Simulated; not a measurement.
**Angle-resolved view of bilayer T-TaS2**

Aim: the bands that angle-resolved photoemission would see on bilayer T-TaS2, and the vacuum level. The plain 1×1 cell leaves out the charge-density wave that the real sheet forms. Spin–orbit coupling is left out of the bands unless a step names it.

Program: an electronic-structure code. Level of theory: DFT, PBEsol, plane-wave PAW, default files, scalar-relativistic. Results are calculated unless marked as measured.

**1. Starting point**

The cell holds 6 atoms: 4 S and 2 Ta. Cell: a = 3.320 Å, b = 3.320 Å, c = 24.145 Å, α = 90.0°, β = 90.0°, γ = 120.0°. It derives from TaS2. How the cell was made: sheets cut from a layered crystal; 2 sheets. Regions: L1, 1 atom (1 S); L2, 1 atom (1 Ta); L3, 1 atom (1 S); rest, 3 atoms (2 S and 1 Ta). Vacuum lies along c.

**2. Relaxing the atoms**

The cut or typed positions aren't at rest, and spectra shift with geometry, so the relaxation comes first. A dispersion term is on, which sets the spacing of the sheets.

input.yaml

```yaml
crystal:
  lattice:
    - [3.32, 0.0, 0.0]
    - [-1.66, 2.875204341, 0.0]
    - [0.0, 0.0, 24.1450000001]
  atoms:
    - { symbol: S, position: [0.0, 0.0, 0.689376683] }
    - { symbol: Ta, position: [0.333333333, 0.666666667, 0.626251122] }
    - { symbol: S, position: [0.666666667, 0.333333333, 0.563125561] }
    - { symbol: S, position: [0.333333333, 0.666666667, 0.436874439] }
    - { symbol: Ta, position: [0.666666667, 0.333333333, 0.373748878] }
    - { symbol: S, position: [0.0, 0.0, 0.310623317] }
kpoints:
  mp_grid: { grid: [6, 6, 1] }
scf:
  occupations: { method: fermi_dirac, width: 0.02 }
  n_extra_bands: 8
hamiltonian:
  xc: pbesol
  pseudopotentials: { kind: paw }
  dispersion: d3bj
output:
  forces: true
  write_potential: true
  volumetric_format: []
relax:
  f_tol: 0.03
  max_steps: 45
```

Command:

```console
dft run input.yaml --threads 2 --pin off --max-ram 4096MiB --backend cpu --events-out ev --progress --plain --runs-dir out
```

Numbers of over 12 decimals in the logs are rounded to 6 here.

Output:

```text
scf.n_extra_bands = 8 over 25 filled bands (N_el = 50.0): the run solves 33 bands
Engine: dft, aarch64-unknown-linux-gnu
Pseudopotentials: kind: paw
Pseudopotential: S, paw, valence charge 6, recommended cutoff 420 eV (normal), S.paw
Pseudopotential: Ta, paw, valence charge 13, recommended cutoff 420 eV (normal), Ta.paw
Functional definition: PBEsol
  exchange = pbesol_x
  correlation = pbesol_c
Crystal: 6 atoms, lattice volume = 230.480 Å³
Basis set: ecut = 420 eV, 4557 PW (Γ), exchange–correlation on 48×48×324 points (8 copies of the dense FFT grid, shifted against one another)
Bands: 33, of which v1, the nominal top of the filled ones, is band 25 counted from 1 (24 counted from 0)
Symmetry: 12 space group operations
Space group: P-3m1 (ITA 164), of the structure as read, at distance tolerance 6.1e-5 Å
k-points: 7 of 36
Non-local potential: S, projectors of the file, l = 0: 2, l = 1: 2, l = 2: 2
Non-local potential: Ta, projectors of the file, l = 0: 3, l = 1: 2, l = 2: 2, l = 3: 1
PAW form: soft (Blöchl's): semilocal exchange-correlation on the pseudo side does not see the compensation charge
PAW frozen core: S, regenerated for the run's functional, and the local potential with it (the file was generated under x = pbe(κ = 0.804, μ = 0.219515), c = pbe(β = 0.066725))
PAW frozen core: Ta, regenerated for the run's functional, and the local potential with it (the file was generated under x = pbe(κ = 0.804, μ = 0.219515), c = pbe(β = 0.066725))
PAW one-centre angular grid: S, 110 points (default); XC on 64 Gauss nodes
PAW one-centre angular grid: Ta, 590 points (default); XC on 64 Gauss nodes
Initial density: superposition of atomic densities (neutral atoms: chi_scale 0, normalization atom), corrected by the library's trained network
Initial wavefunctions: pseudopotential atomic-orbital guess
Functional: x = pbesol(κ = 0.804, μ = 0.123457), c = pbesol(β = 0.046)
SCF iter   1: F=—  HF=-23160.788458 eV  |F-HF|=—  |Δ(HF+E_count)|=         —  Δρ=5.11e-3  dr2=1.27e-1  ethr=1.77e-3  ⟨swp⟩=9.0  Hψ=1257  notcnv=0  defer=1
preconditioner: auto → LDOS  [insulator: Δε(μ)=0.143 eV  Ē_g=8.529 eV  σ=0.020 eV  W_gap=0.61  n_scr=16 (ndim 8)  ℏωp=14.3 eV  f_vac=0.486  D(μ)=10.37/eV (n_scr^D=110)  ε∞_Penn≈3.8  β→1.0]
SCF iter   2: F=—  HF=-23160.771354 eV  |F-HF|=—  |Δ(HF+E_count)|=   1.71e-2  Δρ=2.46e-3  dr2=3.74e-2  ethr=2.54e-4  ⟨swp⟩=2.1  Hψ=419  notcnv=0  defer=14
SCF iter   3: F=—  HF=-23160.768641 eV  |F-HF|=—  |Δ(HF+E_count)|=   2.71e-3  Δρ=1.60e-3  dr2=9.79e-3  ethr=7.48e-5  ⟨swp⟩=2.0  Hψ=350  notcnv=0  defer=14
SCF iter   4: F=—  HF=-23160.766713 eV  |F-HF|=—  |Δ(HF+E_count)|=   1.93e-3  Δρ=5.03e-4  dr2=1.61e-3  ethr=1.96e-5  ⟨swp⟩=2.0  Hψ=378  notcnv=0  defer=14
SCF iter   5: F=—  HF=-23160.766505 eV  |F-HF|=—  |Δ(HF+E_count)|=   2.08e-4  Δρ=1.37e-4  dr2=6.40e-5  ethr=3.22e-6  ⟨swp⟩=2.0  Hψ=304  notcnv=0  defer=14
SCF iter   6: F=-23160.766511 eV  HF=-23160.766513 eV  |F-HF|=2.25e-6  |Δ(HF+E_count)|=   8.56e-6  Δρ=3.47e-5  dr2=5.80e-6  ethr=4.50e-8  ⟨swp⟩=13.7  Hψ=2351  notcnv=0
SCF 1 converged in 6 iterations: F = -23160.766511 eV  dr2 = 5.80e-6
  greatest PAW one-centre occupation: 1.000 electrons in one spin orbital (limit 2), on the Ta atom at site 4 (counted from 0), in its partial waves of l = 0
relax step   1: F+E_penalty+E_count = -23160.76651116 eV  Δ(F+E_penalty+E_count) = +0.000e0 eV  max|allowed force component| = 1.901e-1 eV/Å  Δτ_max = 0.0000 Å  (6 SCF iters, dr2 threshold 2.25e-5 eV, accepted)
Initial density: handed on by an earlier stage of this run
Initial wavefunctions: those handed on with the density
iter 1 solved again at ethr=7.48e-4 eV; its pass at ethr=3.10e-3 eV (dr2=3.74e-1 eV) is discarded
SCF iter   1: F=—  HF=-23160.881034 eV  |F-HF|=—  |Δ(HF+E_count)|=         —  Δρ=1.25e-2  dr2=3.76e-1  ethr=7.48e-4  ⟨swp⟩=1.3  Hψ=1158  notcnv=0  defer=9
preconditioner: auto → LDOS  [insulator: Δε(μ)=0.179 eV  Ē_g=8.574 eV  σ=0.020 eV  W_gap=0.60  n_scr=16 (ndim 8)  ℏωp=14.3 eV  f_vac=0.503  D(μ)=11.02/eV (n_scr^D=112)  ε∞_Penn≈3.8  β→1.0]
SCF iter   2: F=—  HF=-23160.823242 eV  |F-HF|=—  |Δ(HF+E_count)|=   5.78e-2  Δρ=3.41e-3  dr2=8.01e-2  ethr=7.48e-4  ⟨swp⟩=2.6  Hψ=408  notcnv=0  defer=9
SCF iter   3: F=—  HF=-23160.815260 eV  |F-HF|=—  |Δ(HF+E_count)|=   7.98e-3  Δρ=2.00e-3  dr2=4.04e-2  ethr=1.60e-4  ⟨swp⟩=2.7  Hψ=434  notcnv=0  defer=13
SCF iter   4: F=—  HF=-23160.812006 eV  |F-HF|=—  |Δ(HF+E_count)|=   3.25e-3  Δρ=1.06e-3  dr2=1.96e-2  ethr=8.08e-5  ⟨swp⟩=3.0  Hψ=417  notcnv=0  defer=14
SCF iter   5: F=—  HF=-23160.810022 eV  |F-HF|=—  |Δ(HF+E_count)|=   1.98e-3  Δρ=4.15e-4  dr2=2.83e-3  ethr=3.93e-5  ⟨swp⟩=2.3  Hψ=276  notcnv=0  defer=14
SCF iter   6: F=—  HF=-23160.809785 eV  |F-HF|=—  |Δ(HF+E_count)|=   2.37e-4  Δρ=1.57e-4  dr2=1.93e-4  ethr=5.65e-6  ⟨swp⟩=2.0  Hψ=284  notcnv=0  defer=14
SCF iter   7: F=—  HF=-23160.809773 eV  |F-HF|=—  |Δ(HF+E_count)|=   1.15e-5  Δρ=6.81e-5  dr2=5.83e-5  ethr=3.87e-7  ⟨swp⟩=2.0  Hψ=325  notcnv=0  defer=14
SCF iter   8: F=—  HF=-23160.809771 eV  |F-HF|=—  |Δ(HF+E_count)|=   2.46e-6  Δρ=3.96e-5  dr2=1.30e-5  ethr=1.17e-7  ⟨swp⟩=2.1  Hψ=277  notcnv=0  defer=14
SCF iter   9: F=-23160.809770 eV  HF=-23160.809770 eV  |F-HF|=6.82e-7  |Δ(HF+E_count)|=   2.20e-7  Δρ=2.05e-5  dr2=1.54e-6  ethr=4.52e-9  ⟨swp⟩=10.9  Hψ=2024  notcnv=0
SCF 2 converged in 9 iterations: F = -23160.809770 eV  dr2 = 1.54e-6
relax step   2: F+E_penalty+E_count = -23160.80976982 eV  Δ(F+E_penalty+E_count) = -4.326e-2 eV  max|allowed force component| = 1.752e-1 eV/Å  Δτ_max = 0.1960 Å  (9 SCF iters, dr2 threshold 2.26e-6 eV, accepted)
SCF iter   1: F=—  HF=-23160.812757 eV  |F-HF|=—  |Δ(HF+E_count)|=         —  Δρ=5.32e-4  dr2=1.45e-3  ethr=1.35e-5  ⟨swp⟩=3.7  Hψ=626  notcnv=0  defer=14
preconditioner: auto → LDOS  [insulator: Δε(μ)=0.135 eV  Ē_g=8.562 eV  σ=0.020 eV  W_gap=0.65  n_scr=16 (ndim 8)  ℏωp=14.3 eV  f_vac=0.502  D(μ)=11.11/eV (n_scr^D=112)  ε∞_Penn≈3.8  β→1.0]
SCF iter   2: F=—  HF=-23160.812518 eV  |F-HF|=—  |Δ(HF+E_count)|=   2.39e-4  Δρ=2.52e-4  dr2=2.80e-4  ethr=2.89e-6  ⟨swp⟩=1.7  Hψ=347  notcnv=0  defer=14
SCF iter   3: F=—  HF=-23160.812513 eV  |F-HF|=—  |Δ(HF+E_count)|=   4.78e-6  Δρ=1.50e-4  dr2=1.60e-4  ethr=5.60e-7  ⟨swp⟩=2.7  Hψ=392  notcnv=0  defer=14
SCF iter   4: F=—  HF=-23160.812496 eV  |F-HF|=—  |Δ(HF+E_count)|=   1.65e-5  Δρ=7.37e-5  dr2=2.62e-5  ethr=3.19e-7  ⟨swp⟩=2.0  Hψ=284  notcnv=0  defer=14
SCF iter   5: F=-23160.812492 eV  HF=-23160.812492 eV  |F-HF|=1.30e-7  |Δ(HF+E_count)|=   4.27e-6  Δρ=1.46e-5  dr2=8.11e-7  ethr=3.84e-9  ⟨swp⟩=11.0  Hψ=2133  notcnv=0
SCF 3 converged in 5 iterations: F = -23160.812492 eV  dr2 = 8.11e-7
relax step   3: F+E_penalty+E_count = -23160.81249235 eV  Δ(F+E_penalty+E_count) = -2.723e-3 eV  max|allowed force component| = 3.315e-2 eV/Å  Δτ_max = 0.0116 Å  (5 SCF iters, dr2 threshold 1.92e-6 eV, accepted)
SCF iter   1: F=—  HF=-23160.812610 eV  |F-HF|=—  |Δ(HF+E_count)|=         —  Δρ=1.80e-4  dr2=8.67e-5  ethr=3.10e-6  ⟨swp⟩=2.0  Hψ=482  notcnv=0  defer=14
preconditioner: auto → LDOS  [insulator: Δε(μ)=0.137 eV  Ē_g=8.571 eV  σ=0.020 eV  W_gap=0.66  n_scr=16 (ndim 8)  ℏωp=14.3 eV  f_vac=0.502  D(μ)=11.13/eV (n_scr^D=112)  ε∞_Penn≈3.8  β→1.0]
SCF iter   2: F=—  HF=-23160.812578 eV  |F-HF|=—  |Δ(HF+E_count)|=   3.26e-5  Δρ=5.79e-5  dr2=1.46e-5  ethr=1.73e-7  ⟨swp⟩=2.7  Hψ=469  notcnv=0  defer=14
SCF iter   3: F=—  HF=-23160.812577 eV  |F-HF|=—  |Δ(HF+E_count)|=   3.36e-8  Δρ=3.24e-5  dr2=8.42e-6  ethr=2.92e-8  ⟨swp⟩=2.1  Hψ=393  notcnv=0  defer=14
SCF iter   4: F=—  HF=-23160.812577 eV  |F-HF|=—  |Δ(HF+E_count)|=   3.96e-7  Δρ=1.69e-5  dr2=3.18e-6  ethr=1.68e-8  ⟨swp⟩=2.0  Hψ=378  notcnv=0  defer=14
SCF iter   5: F=—  HF=-23160.812577 eV  |F-HF|=—  |Δ(HF+E_count)|=   1.74e-7  Δρ=5.28e-6  dr2=2.44e-7  ethr=6.37e-9  ⟨swp⟩=2.1  Hψ=276  notcnv=0  defer=14
SCF iter   6: F=-23160.812577 eV  HF=-23160.812577 eV  |F-HF|=1.68e-8  |Δ(HF+E_count)|=   5.45e-8  Δρ=1.84e-6  dr2=4.09e-8  ethr=2.00e-10  ⟨swp⟩=11.3  Hψ=1724  notcnv=0
SCF 4 converged in 6 iterations: F = -23160.812577 eV  dr2 = 4.09e-8
relax step   4: F+E_penalty+E_count = -23160.81257694 eV  Δ(F+E_penalty+E_count) = -8.459e-5 eV  max|allowed force component| = 6.204e-3 eV/Å  Δτ_max = 0.0033 Å  (6 SCF iters, accepted)
NSCF: frozen V_eff on 7 k-points
the band table was solved once a step of the walk had ended and its energy, with any forces and stress, was formed, with the checks that follow a solve (1341 applications of the Hamiltonian). They found nothing against the state; the energy, forces and stress were not computed again (output.eigenvalues in the input reference)
WARN: The input density's exchange-correlation potential varies sharply where the density is thin. Do not read a vacuum level from v_tot or v_xc, or from such a field of the output density. On a cell that repeats whose density bears no net charge and no dipole along the vacuum's axis use v_es (v_loc + v_h of the components); under efield.dipole_correction with no amplitude use v_es + v_field, which holds any external [...]
SCF converged after 6 iterations
Free energy (F): -23160.812577 eV
Harris-Foulkes:  -23160.812577 eV  (|F-HF|=1.68e-8)
Internal energy: -23160.799798 eV  (E = F + TS)
E sigma→0 (E₀):  -23160.806187 eV
Entropy (-TS):   -0.012779 eV (-2.130 meV/atom)
Fermi energy:    2.637998 eV
--- Per-component energies (eV) ---
  E_band       = -769.172166
  E_kinetic    = 1162.345471
  E_local      = -32017.640403  (includes V_loc(G=0)·N_el)
  E_nonlocal   = 148.812508
  E_hartree    = 15473.716435
  E_xc         = -820.250424
  E_vxc        = -759.361193  (∫ρ·V_xc dr)
  E_paw        = -18881.967981  (= ΣΔE_a)
  E_vpaw       = -250.737854  (= ΣTr[D̂ρ^β])
  E_aug_tail   = 0.000295  (compensation charges beyond the density's cutoff)
  E_ewald      = 11775.374526
  E_disp       = -1.865315  (pairwise vdW)
  E_core_change = 0.675090  (= ΣΔE_core)
  E_smearing   = -0.012779  (= −TS)
  E_closure    = 0.000000  (closes the sum)
  Σ components = -23160.812577   (vs F -23160.812577, Δ=0.00e0)
--- Forces (eV/Å), atoms counted from 1 ---
  atom   1  S      0.00000000    -0.00000000     0.00376216
  atom   2  Ta    -0.00000000    -0.00000000    -0.00620399
  atom   3  S      0.00000000    -0.00000000     0.00264782
  atom   4  S      0.00000000     0.00000000    -0.00264782
  atom   5  Ta    -0.00000000     0.00000000     0.00620399
  atom   6  S     -0.00000000     0.00000000    -0.00376216
  max |Σ_I F_I| component: 6.36e-18 eV/Å
--- Band table (eV; the first three rows and the last of 7) ---
  k-point 0: bands = [... 21 lower, 1.9334, 2.0695, 2.0695, 2.7620, 2.7620, 2.7873, 2.7873, 2.8667, ... 4 higher]
  k-point 1: bands = [... 21 lower, 0.9333, 1.0072, 1.0674, 2.4201, 2.6237, 3.7071, 3.8197, 3.9326, ... 4 higher]
  k-point 2: bands = [... 21 lower, 0.1678, 0.5615, 0.7453, 1.5455, 1.9224, 4.6626, 4.7126, 4.8149, ... 4 higher]
  k-point 6: bands = [... 21 lower, -0.9638, -0.4470, -0.4470, 3.9907, 4.1051, 4.1051, 4.3326, 4.3326, ... 4 higher]
--- Relaxed structure (4 steps of the walk, 4 accepted, 0 SCFs on fresh bases) ---
  F+E_penalty+E_count = -23160.81257694 eV   max|allowed force component| = 6.204e-3 eV/Å
  atoms:
    - { symbol: S, position: [0, 0, 0.681926] }
    - { symbol: Ta, position: [0.333333, 0.666667, 0.618308] }
    - { symbol: S, position: [0.666667, 0.333333, 0.555156] }
    - { symbol: S, position: [0.333333, 0.666667, 0.444844] }
    - { symbol: Ta, position: [0.666667, 0.333333, 0.381692] }
    - { symbol: S, position: [0, 0, 0.318074] }
```

Run time: 7 s. Hardware: 2 threads of Arm Neoverse V1, shared host; peak memory 0.48 GiB.

Relaxation path:

```
step  energy less that of the first step (eV)  largest force component (eV/Å)
   1                                   0.0000                          0.1901
   2                                  -0.0433                          0.1752
   3                                  -0.0460                          0.0332
   4                                  -0.0461                          0.0062
```

The run keeps the 12 symmetry operations that it works with, so distortions that break them were not tested.

The atoms that moved most (Å):

```
atom     dx     dy      dz  length
  S4  0.000  0.000   0.192   0.192
  S3  0.000  0.000  -0.192   0.192
 Ta2  0.000  0.000  -0.192   0.192
 Ta5  0.000  0.000   0.192   0.192
  S6  0.000  0.000   0.180   0.180
  S1  0.000  0.000  -0.180   0.180
```

Final coordinates:

```xyz
6
Lattice="3.3200 0.0000 0.0000 -1.6600 2.8752 0.0000 0.0000 0.0000 24.1450" Properties=species:S:1:pos:R:3
S     0.0000    0.0000   16.4651
Ta    0.0000    1.9168   14.9290
S     1.6600    0.9584   13.4042
S     0.0000    1.9168   10.7408
Ta    1.6600    0.9584    9.2160
S     0.0000    0.0000    7.6799
```

Numbers from this step:

```yaml
free_energy: -23160.8126 eV
energy_at_zero_smearing: -23160.8062 eV
smearing_term_ts: 0.01278 eV
fermi_energy: 2.638 eV
symmetry_operations: 12
work_function_upper_face: 5.119 eV
work_function_lower_face: 5.119 eV
```

The relaxation ends 7.7 meV an atom lower, with a largest force component of 0.0062 eV/Å.

**3. Layer-resolved bands, DOS and potential**

The main run: bands along the zone's path, each state's share in the top and middle regions, the DOS and the planar potential.

input.yaml

```yaml
crystal:
  lattice:
    - [3.3200000003, 0.0, 0.0]
    - [-1.6600000001, 2.8752043408, 0.0]
    - [0.0, 0.0, 24.1450000001]
  atoms:
    - { symbol: S, position: [0.0, 0.0, 0.6819263767] }
    - { symbol: Ta, position: [0.3333333333, 0.6666666667, 0.6183079244] }
    - { symbol: S, position: [0.6666666667, 0.3333333333, 0.5551559298] }
    - { symbol: S, position: [0.3333333333, 0.6666666667, 0.4448440702] }
    - { symbol: Ta, position: [0.6666666667, 0.3333333333, 0.3816920756] }
    - { symbol: S, position: [0.0, 0.0, 0.3180736233] }
kpoints:
  mp_grid: { grid: [12, 12, 1] }
scf:
  occupations: { method: fermi_dirac, width: 0.02 }
  n_extra_bands: 8
hamiltonian:
  xc: pbesol
  pseudopotentials: { kind: paw }
output:
  forces: true
  write_potential: true
  volumetric_format: []
  efg: { contact_densities: true }
  dos:
    projected: true
    de: 0.05
    e_range: [-30, 12]
    method: { smearing: { sigma: 0.12, scheme: gaussian } }
  eigenstates:
    kpoints:
      - [0.33333333, 0.33333333, 0.0]
      - [0.31666667, 0.31666667, 0.0]
      - [0.3, 0.3, 0.0]
      - [0.28333333, 0.28333333, 0.0]
      - [0.26666667, 0.26666667, 0.0]
      - [0.25, 0.25, 0.0]
      # [... 40 more points ...]
      - [0.36666667, 0.26666667, 0.0]
      - [0.35, 0.3, 0.0]
    e_range: [-8.0, 6.0]
    unfold:
      supercell_matrix: [[1, 0, 0], [0, 1, 0], [0, 0, 1]]
      layers:
        axis: 3
        edges: [0.144958, 0.405312, 0.452656, 0.547344, 0.594688, 0.855042]
```

Output:

```text
[...]
Ta: output.efg is read without spin–orbit coupling, which moves field gradients at and beside such atoms by some per cent and up to a factor of two; PAW files take it under magnetization.noncollinear and magnetization.spin_orbit
[...]
Crystal: 6 atoms, lattice volume = 230.480 Å³
Basis set: ecut = 420 eV, 4557 PW (Γ), exchange–correlation on 48×48×324 points (8 copies of the dense FFT grid, shifted against one another)
Bands: 33, of which v1, the nominal top of the filled ones, is band 25 counted from 1 (24 counted from 0)
Symmetry: 12 space group operations
[...]
k-points: 19 of 144
[...]
SCF iter   1: F=—  HF=-23159.050822 eV  |F-HF|=—  |Δ(HF+E_count)|=         —  Δρ=4.49e-3  dr2=9.93e-2  ethr=1.77e-3  ⟨swp⟩=8.8  Hψ=3469  notcnv=0  defer=2
[...]
SCF iter   6: F=-23159.033655 eV  HF=-23159.033655 eV  |F-HF|=8.72e-8  |Δ(HF+E_count)|=   6.43e-7  Δρ=4.28e-6  dr2=3.67e-8  ethr=2.00e-10  ⟨swp⟩=18.8  Hψ=5950  notcnv=0
SCF 1 converged in 6 iterations: F = -23159.033655 eV  dr2 = 3.67e-8
[...]
NSCF: frozen V_eff on 48 k-points
[...]
SCF converged after 6 iterations
Free energy (F): -23159.033655 eV
[...]
Internal energy: -23159.029923 eV  (E = F + TS)
E sigma→0 (E₀):  -23159.031789 eV
Entropy (-TS):   -0.003732 eV (-0.622 meV/atom)
Fermi energy:    2.608198 eV
[...]
--- Forces (eV/Å), atoms counted from 1 ---
  atom   1  S     -0.00000000     0.00000000     0.07378441
  atom   2  Ta     0.00000000     0.00000000     0.14553701
  atom   3  S      0.00000000     0.00000000     0.04275272
  atom   4  S     -0.00000000     0.00000000    -0.04275272
  atom   5  Ta     0.00000000     0.00000000    -0.14553701
  atom   6  S      0.00000000    -0.00000000    -0.07378441
  max |Σ_I F_I| component: 1.39e-17 eV/Å
--- PAW observables at the nuclei: V_zz in 10²¹ V/m², potentials from the cell's mean, atoms counted from 1 ---
  atom   1  S  V_zz =    -1.718217   η = 0.0000   by run symmetry: allowed
            electrostatic potential = -1628.460095 V   contact ρ = 19702.609459 e/Å³
  atom   2  Ta V_zz =   -17.401248   η = 0.0000   by run symmetry: allowed
            electrostatic potential = -14479.196665 V   contact ρ = 8144163.018121 e/Å³
  atom   3  S  V_zz =    -0.591795   η = 0.0000   by run symmetry: allowed
            electrostatic potential = -1628.372817 V   contact ρ = 19702.882724 e/Å³
  atom   4  S  V_zz =    -0.591795   η = 0.0000   by run symmetry: allowed
            electrostatic potential = -1628.372817 V   contact ρ = 19702.882724 e/Å³
  atom   5  Ta V_zz =   -17.401248   η = 0.0000   by run symmetry: allowed
            electrostatic potential = -14479.196665 V   contact ρ = 8144163.018121 e/Å³
  atom   6  S  V_zz =    -1.718217   η = 0.0000   by run symmetry: allowed
            electrostatic potential = -1628.460095 V   contact ρ = 19702.609459 e/Å³
--- Band table (eV; the first three rows and the last of 19) ---
  k-point 0: bands = [... 21 lower, 1.9240, 2.0603, 2.0603, 2.7610, 2.7610, 2.7862, 2.7862, 2.8625, ... 4 higher]
  k-point 1: bands = [... 21 lower, 1.2096, 1.4796, 1.6095, 2.7350, 2.8647, 3.2072, 3.2513, 3.2882, ... 4 higher]
  k-point 2: bands = [... 21 lower, 0.9268, 1.0017, 1.0611, 2.4170, 2.6200, 3.7037, 3.8173, 3.9301, ... 4 higher]
  k-point 18: bands = [... 21 lower, -0.9641, -0.4556, -0.4556, 3.9880, 4.1043, 4.1043, 4.3317, 4.3317, ... 4 higher]
```

The job ended after 14 s (2 threads; peak memory 0.56 GiB).

This step gave:

| Quantity | Value |
| --- | --- |
| free energy | -23159.0337 eV |
| energy at zero smearing | -23159.0318 eV |
| smearing term TS | 0.003732 eV |
| Fermi energy | 2.608 eV |
| zero of energy | Fermi level |
| share of occupied states in no projected shell | 0.0116 of the occupied states in the window |
| DOS at the Fermi level | 2.666 states/eV/cell |
| work function, upper face | 5.152 eV |
| work function, lower face | 5.152 eV |

A(k,E), total over k along the path and E. Zero: Fermi level.

Ten even steps from '0' (0.0 eV⁻¹) to '9' (7.3 eV⁻¹), each cell a mean:
```
012222222310001322100023311200
003445200000000000001444443000
131001220000000000146521235620
620000022100000024641000000267
664222112320002464100000000026
014653334553235410000000000120
000014444469995210000000002200
000000000001311232100000022000
000000000006761001232211210000
000000001253025410012233100000
000001344552224456433333100000
000123113410001423453111321000
222221244111012220013444453222
444335642111211143211110125544
554663124357875335345665555555
224532332331013322422223333422
243225532100000123343223333342
954455322100000122332222223359
344431221112221101232000000133
000000001210001110001310123200
000000000001111000000123321000
000000000000000000000000000000
```
Columns: k along the path (Å⁻¹) from 0 to 2.99; rows upwards: E (eV) from -7.7 to 3.61.

(Part 1 of 3 ends here.)

[Logs are printed without paths, hosts, clocks, repeated set-up lines and the standing remarks that a program may print on its own settings, such as how far it seeks lower states.]

[Hosts, paths, dates, database ids (printed as entryN), source tags and the programs' standing remarks are cut or masked in the printed files.]

[Maps of the electrostatic potential energy from the program leave out the sawtooth potential of an applied field or a dipole correction, so their vacuum need not be flat; work functions include it.]
